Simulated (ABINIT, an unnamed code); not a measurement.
# Sr2GaSbO6 (I4/m): G0W0 with ABINIT, start to end

Aim: the G0W0 gap of Sr2GaSbO6 (I4/m) on LDA, step by step.

Main program and level: ABINIT 10.8.3; LDA and many-body steps on it, plane waves.

**1. The starting structure**

Symmetry: I4/m, No. 87, tetragonal system. Conventional cell: a = 5.595 Å, b = 5.595 Å, c = 8.106 Å, α = 90.00°, β = 90.00°, γ = 90.00°. Sr has 12 O at 2.61 to 3.07 Å nearest. Nearest to Ga lie 6 O at 2.00 to 2.04 Å. Nearest to Sb lie 6 O at 2.01 Å. O has 1 Ga at 2.00 Å and 1 Sb at 2.01 Å and 4 Sr at 2.61 to 3.07 Å nearest. Nearest to O lie 1 Sb at 2.01 Å and 1 Ga at 2.04 Å and 4 Sr at 2.80 Å. Farther neighbours and most contacts between anions are not listed.

The cell and positions are those that the Materials Project relaxed with its own functionals (PBE, PBE+U or r2SCAN), kept fixed. Spin-orbit coupling is left out unless a step names it.

**2. Ground state**

This step: ABINIT 10.8.3; DFT, LDA, plane waves, norm-conserving pseudopotentials.

The ground-state density comes first.

Input file run.abi:

```
acell 3*1.0 Angstrom
rprim 
  -2.797294000000 2.797294000000 4.052986000000
  2.797294000000 -2.797294000000 4.052986000000
  2.797294000000 2.797294000000 -4.052986000000
ntypat 4
znucl 38 31 51 8
natom 10
typat 1 1 2 3 4 4 4 4 4 4
xred 
  0.750000000000 0.250000000000 0.500000000000
  0.250000000000 0.750000000000 0.500000000000
  0.000000000000 0.000000000000 0.000000000000
  0.500000000000 0.500000000000 0.000000000000
  0.791948000000 0.708613000000 0.500561000000
  0.291387000000 0.791948000000 0.083333333333
  0.708613000000 0.208052000000 0.916666666667
  0.208052000000 0.291387000000 0.499439000000
  0.747908000000 0.747908000000 0.000000000000
  0.252092000000 0.252092000000 0.000000000000
pp_dirpath "pseudos"
pseudos "Sr.upf, Ga.upf, Sb.upf, O.upf"
ecut 45
ngkpt 4 4 4
nshiftk 1
shiftk 0 0 0
kptopt 1
chksymbreak 0
nband 59
occopt 1
tolvrs 1e-08
nstep 60
prtwf 0
optforces 0
optstress 0
indata_prefix "in"
outdata_prefix "out"
tmpdata_prefix "tmp"
```

Run with:

```console
OMP_NUM_THREADS=1 mpirun -n 14 abinit run.abi > log
```

Numbers of over 12 decimals in the logs are rounded to 6 here.

Log:

```text
.Version 10.8.3 of ABINIT. v10.8.2 released Aug 2026.

 Symmetries : space group I4/m (# 87); Bravais tI (body-center tetrag.)
================================================================================
 Values of the parameters that define the memory need of the present run
     intxc =       0    ionmov =       0      iscf =       7    lmnmax =       6
     lnmax =       6     mgfft =      72  mpssoang =       3    mqgrid =    3001
     natom =      10  nloc_mem =       1    nspden =       1   nspinor =       1
    nsppol =       1      nsym =       8    n1xccc =    2501    ntypat =       4
    occopt =       1   xclevel =       1
-    mband =          59        mffmem =           1         mkmem =           1
       mpw =       12351          nfft =      373248          nkpt =          14
================================================================================
  Rough estimation (10% accuracy) of disk space for files :
================================================================================

--------------------------------------------------------------------------------
------------- Echo of variables that govern the present computation ------------
--------------------------------------------------------------------------------
 -outvars: echo values of preprocessed input variables --------
            acell      1.8897261259E+00  1.8897261259E+00  1.8897261259E+00 Bohr

      chksymbreak           0
             ecut      4.50000000E+01 Hartree
-          fftalg         312

              ixc       -1012
              kpt      0.00000000E+00  0.00000000E+00  0.00000000E+00
                       2.50000000E-01  0.00000000E+00  0.00000000E+00
                       5.00000000E-01  0.00000000E+00  0.00000000E+00
                       2.50000000E-01  2.50000000E-01  0.00000000E+00
                       5.00000000E-01  2.50000000E-01  0.00000000E+00
                      -2.50000000E-01  2.50000000E-01  0.00000000E+00
                       2.50000000E-01  5.00000000E-01  0.00000000E+00
                       5.00000000E-01  5.00000000E-01  0.00000000E+00
                       2.50000000E-01  2.50000000E-01  2.50000000E-01
                      -2.50000000E-01  2.50000000E-01  2.50000000E-01
                       5.00000000E-01  5.00000000E-01  2.50000000E-01
[...]
kptrlatt        4    0    0      0    4    0      0    0    4
          kptrlen      4.22889564E+01
P           mkmem           1
            natom          10
            nband          59
            ngfft          72      72      72
             nkpt          14
            nstep          60
             nsym           8
           ntypat           4
              occ      2.000000  2.000000  2.000000  2.000000  2.000000  2.000000
                       2.000000  2.000000  2.000000  2.000000  2.000000  2.000000
                       2.000000  2.000000  2.000000  2.000000  2.000000  2.000000
                       2.000000  2.000000  2.000000  2.000000  2.000000  2.000000
                       2.000000  2.000000  2.000000  2.000000  2.000000  2.000000
                       2.000000  2.000000  2.000000  2.000000  2.000000  2.000000
                       2.000000  2.000000  2.000000  2.000000  2.000000  2.000000
                       2.000000  2.000000  2.000000  2.000000  2.000000  2.000000
                       2.000000  2.000000  0.000000  0.000000  0.000000  0.000000
                       0.000000  0.000000  0.000000  0.000000  0.000000
        optforces           0
        optstress           0
            prtwf           0
            rprim     -2.7972940000E+00  2.7972940000E+00  4.0529860000E+00
[...]
spgroup          87

           tolvrs      1.00000000E-08

             xred      7.5000000000E-01  2.5000000000E-01  5.0000000000E-01
[...]
znucl       38.00000   31.00000   51.00000    8.00000

================================================================================

 chkinp: Checking input parameters for consistency.

================================================================================
== DATASET  1 ==================================================================
-   mpi_nproc: 14, omp_nthreads: 1 (-1 if OMP is not activated)

--- !DatasetInfo
iteration_state: {dtset: 1, }
dimensions: {natom: 10, nkpt: 14, mband: 59, nsppol: 1, nspinor: 1, nspden: 1, mpw: 12351, }
cutoff_energies: {ecut:  45.0, pawecutdg:  -1.0, }
electrons: {nelect:   1.00000000E+02, charge:   0.00000000E+00, occopt:   1.00000000E+00, tsmear:   1.00000000E-02, }

 Real(R)+Recip(G) space primitive vectors, cartesian coordinates (Bohr,Bohr^-1):
 R(1)= -5.2861196  5.2861196  7.6590335  G(1)=  0.0000000  0.0945873  0.0652824
 R(2)=  5.2861196 -5.2861196  7.6590335  G(2)=  0.0945873  0.0000000  0.0652824
 R(3)=  5.2861196  5.2861196 -7.6590335  G(3)=  0.0945873  0.0945873  0.0000000
 Unit cell volume ucvol=  8.5606733E+02 bohr^3
 Angles (23,13,12)=  1.20804580E+02  1.20804580E+02  8.86119861E+01 degrees

 getcut: wavevector=  0.0000  0.0000  0.0000  ngfft=  72  72  72
         ecut(hartree)=     45.000   => boxcut(ratio)=   2.22822

 getcut : COMMENT -
  Note that boxcut > 2.2 ; recall that boxcut=Gcut(box)/Gcut(sphere) = 2
  is sufficient for exact treatment of convolution.
[...]
pspatm: atomic psp has been read  and splines computed

   1.12128021E+04                                ecore*ucvol(ha*bohr**3)
--------------------------------------------------------------------------------

_setup2: Arith. and geom. avg. npw (full set) are   12340.078   12340.071

================================================================================

--- !BeginCycle
iteration_state: {dtset: 1, }
solver: {iscf: 7, nstep: 60, nline: 4, wfoptalg: 0, }
tolerances: {tolvrs: 1.00E-08, }

     iter   Etot(hartree)      deltaE(h)  residm     vres2
 ETOT  1  -660.67388283097    -6.607E+02 3.986E-01 4.225E+04
 ETOT  2  -661.04654120264    -3.727E-01 8.104E-02 8.996E+04
 ETOT  3  -668.13610304866    -7.090E+00 6.519E-02 9.557E+03
 ETOT  4  -668.43088690559    -2.948E-01 3.588E-02 6.219E+03
 ETOT  5  -668.70890410500    -2.780E-01 1.968E-02 1.777E+03
 ETOT  6  -668.76615631360    -5.725E-02 8.017E-03 8.044E+02
 ETOT  7  -668.78726704000    -2.111E-02 1.933E-03 4.408E+02
 ETOT  8  -668.81216776799    -2.490E-02 4.127E-03 9.766E+00
 ETOT  9  -668.81224875616    -8.099E-05 2.368E-03 7.580E+00
 ETOT 10  -668.81266266879    -4.139E-04 2.003E-03 4.353E-03
 ETOT 11  -668.81266352455    -8.558E-07 1.144E-03 6.798E-04
 ETOT 12  -668.81266356018    -3.563E-08 1.017E-03 1.109E-05
 ETOT 13  -668.81266356293    -2.754E-09 5.280E-04 3.470E-07
 ETOT 14  -668.81266356293     8.527E-12 4.830E-04 1.685E-08
 ETOT 15  -668.81266356291     1.739E-11 2.404E-04 9.141E-10

 At SCF step   15       vres2   =  9.14E-10 < tolvrs=  1.00E-08 =>converged.

--- !ResultsGS
iteration_state: {dtset: 1, }
comment   : Summary of ground state results
lattice_vectors:
- [ -5.2861196,   5.2861196,   7.6590335, ]
- [  5.2861196,  -5.2861196,   7.6590335, ]
- [  5.2861196,   5.2861196,  -7.6590335, ]
lattice_lengths: [  10.70266,   10.70266,   10.70266, ]
lattice_angles: [120.805, 120.805,  88.612, ] # degrees, (23, 13, 12)
lattice_volume:   8.5606733E+02
convergence: {deltae:  1.739E-11, res2:  9.141E-10, residm:  2.404E-04, diffor:  0.000E+00, }
etotal    :  -6.68812664E+02
entropy   :   0.00000000E+00
fermie    :   2.28901641E-01
cartesian_stress_tensor: null
pressure_GPa: null
xred      :
- [  7.5000E-01,   2.5000E-01,   5.0000E-01, Sr]
- [  2.5000E-01,   7.5000E-01,   5.0000E-01, Sr]
- [  0.0000E+00,   0.0000E+00,   0.0000E+00, Ga]
- [  5.0000E-01,   5.0000E-01,   0.0000E+00, Sb]
- [  7.9195E-01,   7.0861E-01,   5.0056E-01,  O]
- [  2.9139E-01,   7.9195E-01,   8.3334E-02,  O]
- [  7.0861E-01,   2.0805E-01,   9.1667E-01,  O]
- [  2.0805E-01,   2.9139E-01,   4.9944E-01,  O]
- [  7.4791E-01,   7.4791E-01,   0.0000E+00,  O]
- [  2.5209E-01,   2.5209E-01,   0.0000E+00,  O]
cartesian_forces: null
force_length_stats: {min: null, max: null, mean: null, }

 Integrated electronic density in atomic spheres:
 ------------------------------------------------
 Atom  Sphere_radius  Integrated_density
[...]
================================================================================

 ----iterations are completed or convergence reached----

 Mean square residual over all n,k,spin=   18.448E-07; max=  24.039E-05
 reduced coordinates (array xred) for   10 atoms
[...]
0.708613416667      0.208052416667      0.916665833334
       0.208052416667      0.291386583333      0.499439000000
       0.747908000000      0.747908000000      0.000000000000
       0.252092000000      0.252092000000      0.000000000000
 rms dE/dt=  0.0000E+00; max dE/dt=  0.0000E+00; dE/dt below (all hartree)
    1       0.000000000000      0.000000000000      0.000000000000
    2       0.000000000000      0.000000000000      0.000000000000
    3       0.000000000000      0.000000000000      0.000000000000
    4       0.000000000000      0.000000000000      0.000000000000
    5       0.000000000000      0.000000000000      0.000000000000
    6       0.000000000000      0.000000000000      0.000000000000
    7       0.000000000000      0.000000000000      0.000000000000
    8       0.000000000000      0.000000000000      0.000000000000
    9       0.000000000000      0.000000000000      0.000000000000
   10       0.000000000000      0.000000000000      0.000000000000

 cartesian coordinates (angstrom) at end:
[...]
6      1.633326    -1.167106     4.052986
    7      1.163968     3.964400    -0.000000
    8      1.630188     1.163968    -0.000000
    9     -0.000000     0.000000     6.062521
   10     -0.000000     0.000000     2.043451
 length scales=  1.889726125908  1.889726125908  1.889726125908 bohr
              =  1.000000000000  1.000000000000  1.000000000000 angstroms
 prteigrs : about to open file out_EIG
 Fermi (or HOMO) energy (hartree) =   0.22890   Average Vxc (hartree)=  -0.43756
 Eigenvalues (hartree) for nkpt=  14  k points:
 kpt#   1, nband= 59, wtk=  0.01563, kpt=  0.0000  0.0000  0.0000 (reduced coord)
  -5.03117   -4.96270   -3.30847   -3.30847   -3.30847   -3.16785   -3.16697   -3.16697
  -0.95282   -0.95088   -0.81722   -0.81708   -0.81023   -0.81023   -0.81019   -0.43609
  -0.37542   -0.37542   -0.37070   -0.36230   -0.34985   -0.30275   -0.30275   -0.29362
  -0.29116   -0.29116   -0.29107   -0.25387   -0.25387   -0.25354   -0.24114   -0.23631
  -0.12481    0.03954    0.03954    0.04101    0.13686    0.14086    0.14086    0.18884
   0.18907    0.19187    0.19236    0.19271    0.19271    0.20534    0.20686    0.20686
   0.22888    0.22888    0.27248    0.42817    0.43721    0.44189    0.44189    0.44859
   0.49263    0.51295    0.51296
 prteigrs : prtvol=0 or 1, do not print more k-points.

--- !EnergyTerms
iteration_state     : {dtset: 1, }
comment             : Components of total free energy in Hartree
kinetic             :  2.92304107287300E+02
hartree             :  2.36607855525410E+02
xc                  : -1.01443884500695E+02
Ewald energy        : -3.64134030463878E+02
psp_core            :  1.30980375710886E+01
local_psp           : -6.68944026014118E+02
non_local_psp       : -7.63007229680167E+01
total_energy        : -6.68812663562909E+02
total_energy_eV     : -1.81993197144137E+04
band_energy         : -7.64174279900329E+01

== END DATASET(S) ==============================================================
================================================================================

 -outvars: echo values of variables after computation  --------
           etotal     -6.6881266356E+02
            nband          59
             nkpt          14
          spgroup          87
 [... the other variables as echoed above ...]

 Calculation completed.
```

Elapsed: 79 s, on 14 MPI ranks of Arm Neoverse V1, shared host; peak memory 2.2 GiB; 18 min of CPU time.

This step gave:

```yaml
total_energy: -18199.3197 eV
gap: 1.186 eV
k_of_the_valence_top: -0.25, 0.25, 0
k_of_the_conduction_bottom: 0, 0, 0
least_direct_gap: 1.186 eV
```

The gap is indirect, with the least direct gap 0.001 eV higher.

(Continued in part 2 of 3.)

[Paths, hosts, dates, memory and timing lines, banners, echoed tables and standing remarks are left out of the program output.]

[Logs are printed without paths, hosts, clocks, repeated set-up lines and the standing remarks that a program may print on its own settings, such as how far it seeks lower states.]

[Runs of the session that timed out or met a known fault of the program may be left out.]

[Hosts, paths, dates, database ids (printed as entryN), source tags and the programs' standing remarks are cut or masked in the printed files.]

[G0W0 gaps are taken among the corrected bands and points alone; a level outside them can change the order at an edge.]

[Where the unnamed code stands beside ABINIT at settings called matched, ABINIT's density can come from a denser mesh and the files from another edition; pairs whose starting gaps differed by over 0.03 eV were left out, so agreement reads better than it is.]
